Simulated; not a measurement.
# Lattice dynamics of ZnS (F-43m)

How does ZnS (F-43m) vibrate, and is this structure a minimum?

Calculated with an electronic-structure code; DFT PBE, scalar-relativistic, plane waves, PAW.

The experiments to compare with:

For ZnS, sphalerite (zinc blende) (untreated commercial multispectral-grade CVD/HIP polycrystalline window), “On the Surface Hardening of Zinc Sulfide Windows by Gallium Sulfide” (2024, pmc:11595366) gives, by powder X-ray diffraction: lattice constant a (cubic a, untreated; bracketed figure appears to be the next digit …) 5.411 Å [commercial polycrystalline ceramic window; bracketed digit ambiguous (next digit or …].

“Electronic, vibrational, and thermodynamic properties of ZnS (zincblende and rocksalt structure)” (2009, arxiv:0911.5022) quotes from earlier work for ZnS, zincblende (literature value, sample not described, 19 K): band gap (direct gap E0 at Gamma) 3.85 eV [literature value at 19 K; includes electron-phonon renormalization, which the paper puts …].

Report form: the programs' logs are mostly left out.

The database entry behind the starting cell differs from later determinations by our own check (about 0.1 % short), so it need not match the best structure at ambient conditions.

### 1. Starting point

It takes space group F-43m (No. 216, cubic). Conventional cell: a = 5.404 Å, b = 5.404 Å, c = 5.404 Å, α = 90.00°, β = 90.00°, γ = 90.00°. Nearest to Zn lie 4 S at 2.34 Å. Nearest to S lie 4 Zn at 2.34 Å. Farther neighbours and most contacts between anions are not listed.

### 2. Bringing the structure to rest

The cell and atoms are relaxed, since residual forces and stress would shift the frequencies.

input.yaml reads:

```yaml
crystal:
  lattice:
    - [0.0, 2.702, 2.702]
    - [2.702, 0.0, 2.702]
    - [2.702, 2.702, 0.0]
  atoms:
    - { symbol: Zn, position: [0.25, 0.25, 0.25] }
    - { symbol: S, position: [0.0, 0.0, 0.0] }
kpoints:
  mp_grid: { grid: [8, 8, 8] }
hamiltonian:
  xc: pbe
scf:
  occupations: { method: gaussian, width: 0.02 }
output:
  forces: true
  stress: true
  eigenvalues: true
  write_density: true
  write_potential: true
  elf: true
  volumetric_format: npy
relax:
  adjacent_minimum: "off"
  f_tol: 0.005
  max_steps: 80
  cell: { stress_tol: 0.05 }
```

Command:

```bash
$ dft run input.yaml --threads 4 --pin off --max-ram 7168MiB --backend cpu --events-out ev --progress --plain --runs-dir out
```

Wall time 2.1 s (4 threads of Arm Neoverse V2, shared host); peak memory 0.33 GiB; 7.2 s of CPU time.

The steps of the relaxation:

| step | energy less that of the first step (eV) | largest force component (eV/Å) | pressure (GPa) | volume (Å³) |
| --- | --- | --- | --- | --- |
| 1 | 0.0000 | 0.0000 | 1.60 | 39.45 |
| 2 | -0.0033 | 0.0000 | 0.68 | 39.94 |
| 3 | -0.0039 | 0.0000 | 0.02 | 40.31 |
| 4* | -0.0043 | 0.0000 | 0.02 | 40.31 |

Relaxation steps marked * repeat the geometry before them on a plane-wave basis chosen anew for their cell, so energy and pressure can jump there.

Forces are held to the 24 operations that the run works with; a distortion that breaks them can't arise in this run.

```
conventional cell, symmetrised  before  after  change
                         a (Å)   5.404  5.443  +0.7 %
                         b (Å)   5.404  5.443  +0.7 %
                         c (Å)   5.404  5.443  +0.7 %
              volume (Å³/atom)   19.73  20.16  +2.2 %
```

Final coordinates:

```
Zn S
1.0
     0.00000    2.72150    2.72150
     2.72150    0.00000    2.72150
     2.72150    2.72150    0.00000
Zn S
1 1
Direct
  0.25000 0.25000 0.25000
  0.00000 0.00000 0.00000
```

This step gave:

```yaml
pressure: 0.02341 GPa
gap_on_the_k_mesh: 2.016 eV
volume_per_atom: 20.16 Å³
direct_gap_on_mesh: 2.016 eV
```

ELF in the ac plane of a cell with a along [110], b along [-110] and c along [001] of the cube at fractional y = 0.000, with atoms of Zn and S within 0.2 Å of it. It is the smooth field of the valence electrons, not physical close to the nuclei.

Ten even steps from '0' (0.00) to '9' (0.85), each cell a mean:
```
389621269835984124895
998311138999952112699
884100014888621001268
542100012454320000234
111210121111121001211
001111111000011111100
000111110000011111100
000001000000000000000
000000000000000000000
210000000122100000012
753100013576420000246
987300037899851002589
788620268877974014797
169731379613895115983
```
Columns run along a (7.7 Å), rows up along c (5.4 Å), edges of the conventional cell, whose origin can differ from the input's. Atoms in or near the plane, at fractional coordinates: Zn at (0.75, 0.75), Zn at (0.25, 0.75), S at (0.50, 0.00), S at (0.00, 0.00).

Electrostatic potential energy in the ac plane of a cell with a along [110], b along [-110] and c along [001] of the cube at fractional y = 0.000, with atoms of Zn and S within 0.2 Å of it. With pseudopotentials it is smooth inside the atoms' cores, unlike the true potential.

Ten even steps from '0' (-34 eV) to '9' (11 eV), each cell a mean:
```
116888885110378888720
247743477423685336863
888400148888862002788
998300038999961001699
998510258999973113799
999865689999997557999
999999999999999999999
999999999999999999999
999999999999999999999
999999999999999999999
999999999999999999999
679999999767899999986
027999997201589999841
205899985021279999721
```
Columns run along a (7.7 Å; values clipped at the 3rd and 97th percentile), rows up along c (5.4 Å), edges of the conventional cell, whose origin can differ from the input's. Atoms in or near the plane, at fractional coordinates: Zn at (0.75, 0.75), Zn at (0.25, 0.75), S at (0.50, 0.00), S at (0.00, 0.00).

Valence density in the ac plane of a cell with a along [110], b along [-110] and c along [001] of the cube at fractional y = 0.000, with atoms of Zn and S within 0.2 Å of it. It is the smooth field of the valence electrons, not physical close to the nuclei.

Ten steps, logarithmic in the rise over the least value, from '0' (0 e/Å³) to '9' (33 e/Å³), each cell a mean:
```
232111112322321111232
322123212232212332122
111268621111114874111
001379731000015995100
000246420000013663100
000012100000001221000
000000000000000000000
000000000000000000000
000000000000000000000
000000000000000000000
100000000010000000000
211000001122100000012
322000002233210000123
122100012212210000222
```
Columns run along a (7.7 Å), rows up along c (5.4 Å), edges of the conventional cell, whose origin can differ from the input's. Atoms in or near the plane, at fractional coordinates: Zn at (0.75, 0.75), Zn at (0.25, 0.75), S at (0.50, 0.00), S at (0.00, 0.00).

In this step the volume went from 19.73 to 20.16 Å³/atom.

### 3. Relaxing to small forces for the phonons

Phonons need a cell at rest on their own settings, so the relaxation is repeated with tight tolerances on forces and stress, using the mesh and the filling of the phonon run that follows.

input.yaml reads:

```yaml
crystal:
  lattice:
    - [0.0, 2.7214990183, 2.7214990183]
    - [2.7214990183, 0.0, 2.7214990183]
    - [2.7214990183, 2.7214990183, 0.0]
  atoms:
    - { symbol: Zn, position: [0.25, 0.25, 0.25] }
    - { symbol: S, position: [0.0, 0.0, 0.0] }
kpoints:
  mp_grid: { grid: [8, 8, 8] }
hamiltonian:
  xc: pbe
scf:
  occupations: { method: fixed }
output:
  forces: true
  stress: true
  eigenvalues: true
relax:
  adjacent_minimum: "off"
  f_tol: 0.001
  max_steps: 60
  cell: { stress_tol: 0.01 }
```

Run time: 1.7 s. Hardware: 4 threads; peak memory 0.32 GiB.

Little changed from the start: no atom moved by 0.005 Å and no cell edge by 0.1 %.

Numbers from this step:

| Quantity | Value |
| --- | --- |
| pressure | 1.47e-4 GPa |
| gap on the k-mesh | 2.015 eV |
| direct gap on mesh | 2.015 eV |

The forces vanish by symmetry and the pressure is 0.000 GPa, within the tolerances set. The cell now holds 20.16 Å³/atom.

### 4. Linear response at the zone centre

The zone centre is the only wavevector solved here; it holds the modes that light can see, as far as symmetry allows. No field response is asked.

input.yaml, the sections that differ from step 3:

```yaml
crystal:
  lattice:
    - [0.0, 2.7218044894, 2.7218044894]
    - [2.7218044894, 0.0, 2.7218044894]
    - [2.7218044894, 2.7218044894, 0.0]
  atoms:
    - { symbol: Zn, position: [0.25, 0.25, 0.25] }
    - { symbol: S, position: [0.0, 0.0, 0.0] }
output:
  eigenvalues: true
phonons:
  method: dfpt
# kpoints, hamiltonian, scf: as in step 3
# relax: removed
```

The job ended after 2.5 s (4 threads; peak memory 0.4 GiB; 8.7 s of CPU time).

Numbers from this step:

```
sum-rule residual before enforcement                    : 3.80e-4 eV/Å²
point group                                             : -43m
highest optical mode at the zone centre (no LO-TO term) : 260.0 cm⁻¹
lowest optical zone-centre mode                         : 260.0 cm⁻¹
```

Without the LO-TO term. Patterns of degenerate modes are one choice out of their space. Modes at Γ, with each element's share of the kinetic energy:

| mode | frequency (cm⁻¹) | symmetry | Zn % | S % |
| --- | --- | --- | --- | --- |
| 1 | 0.0 | acoustic | 67 | 33 |
| 2 | 0.0 | acoustic | 67 | 33 |
| 3 | 0.0 | acoustic | 67 | 33 |
| 4 | 260.0 | T2 | 33 | 67 |
| 5 | 260.0 | T2 | 33 | 67 |
| 6 | 260.0 | T2 | 33 | 67 |

Displacements in mode 4 (260.0 cm⁻¹), the largest set to 1:
```
Zn1 -0.49  0.00  0.00
S2   1.00  0.00  0.00
```

Before it was imposed, the acoustic sum rule was missed by 3.8e-4 eV/Å². Small misses are needed for a sound result but don't prove that mesh and cutoff are converged. The lowest optical mode is real, 260 cm⁻¹.

### 5. What came out

- space group after relaxation (within 0.01 Å): F-43m
- volume per atom: 20.2 Å³
- gap on the k-mesh: 2.01 eV
- highest optical mode at the zone centre (no LO-TO term): 260 cm⁻¹
- lowest optical zone-centre mode: 260 cm⁻¹
- imaginary modes at Γ (the only wavevector solved): none

What this shows: The structure is stable against zone-centre distortions, since no mode there is imaginary; other wavevectors were not solved, so zone-boundary instabilities are untested. Without the field, the optical modes at Γ form one degenerate level at 260 cm⁻¹. No dispersion was computed. The highest mode in this list at Γ, 260.0 cm⁻¹, has its largest share on S (67 % of the kinetic energy). These are harmonic frequencies at zero temperature: anharmonic shifts, linewidths and thermal expansion are left out.

Computed beside measured:

| quantity | measured | PBE, PAW |
| --- | --- | --- |
| lattice constant a (Å) | 5.411 | 5.444 (+0.6 %) |
| band gap (direct gap) (eV) | 3.85 | 2.01 (-1.84 eV) |

Measured values from pmc:11595366 (2024) and arxiv:0911.5022 (2009).

How well it matches: The lattice constant a is off by +0.6 %: good agreement. The band gap is off by -1.84 eV: a clear miss. Local and semilocal functionals usually give gaps below the measured ones. Zero-point and thermal motion shift the measured gap. The grades are ours: good and fair within 0.7 and 1.5 % for the lattice constant a. Zero-point motion and thermal expansion are not in the computed lattice constants. As a rule both would widen the computed cell, so the excess over experiment is if anything larger than shown.

[Logs are printed without paths, hosts, clocks, repeated set-up lines and the standing remarks that a program may print on its own settings, such as how far it seeks lower states.]

[Hosts, paths, dates, database ids (printed as entryN), source tags and the programs' standing remarks are cut or masked in the printed files.]
